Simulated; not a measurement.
Consider NiI2, space group R-3m.

```xyz
3
Lattice="1.9515 1.1267 6.5567 -1.9515 1.1267 6.5567 0.0000 -2.2534 6.5567" Properties=species:S:1:pos:R:3 pbc="T T T"
Ni    0.0000    0.0000    0.0000
I     0.0000    0.0000    4.9175
I     0.0000    0.0000   14.7525
```

Level of theory: PBEsol with U = 6 eV on Ni d; plane-wave spin-polarised DFT, collinear, default PAW files, self-consistent single point. Run with cutoff 420 eV, 10×10×10 k-mesh, Fermi-Dirac occupations, smearing width 0.02 eV, initial order ferro +, supercell matrix ([1, 0, 0], [0, 1, 0], [0, 0, 1]), start orbitals atoms, starting moments 2 0 0 μB. The run is spin-polarised. Functional: PBEsol with U = 6 eV on Ni d. The cell is a database entry; whether it is the phase that this substance takes at low temperature was not checked, so the results belong to this structure alone.

The database entry behind the starting cell differs from later determinations by our own check (c about 0.7 % short), so it need not match the best structure at ambient conditions.

**Question.** What does the calculation give for the site moment?

The site moments add up to 1.82 μB, near the cell's 2.00 μB; the rest lies between the atoms. Symmetry leaves 2 kinds of site among the 3 atoms, and equivalent atoms carry values of equal size. Of the site moment by atom, the largest in size is 1.51 μB, on Ni1.

Site moment by atom:

| atom | site moment (μB) |
| --- | --- |
| Ni1 | 1.51 |
| I2 | 0.16 |
| I3 | 0.16 |

Run time: 55 s on 4 threads of Arm Neoverse V2, shared host (SCF, PBEsol+U, spin-polarised, NiI2, 3 atoms, k-mesh 10×10×10, cutoff 420 eV).

[Logs and program files are shortened in this print: banners, set-up blocks, solver, clock and traceback lines can be left out without a mark of their own.]

[Logs are printed without paths, hosts, clocks, repeated set-up lines and the standing remarks that a program may print on its own settings, such as how far it seeks lower states.]

[Hosts, paths, dates, database ids (printed as entryN), source tags and the programs' standing remarks are cut or masked in the printed files.]

[Where a cell is said to come from a database of computed structures, the database is the Materials Project.]
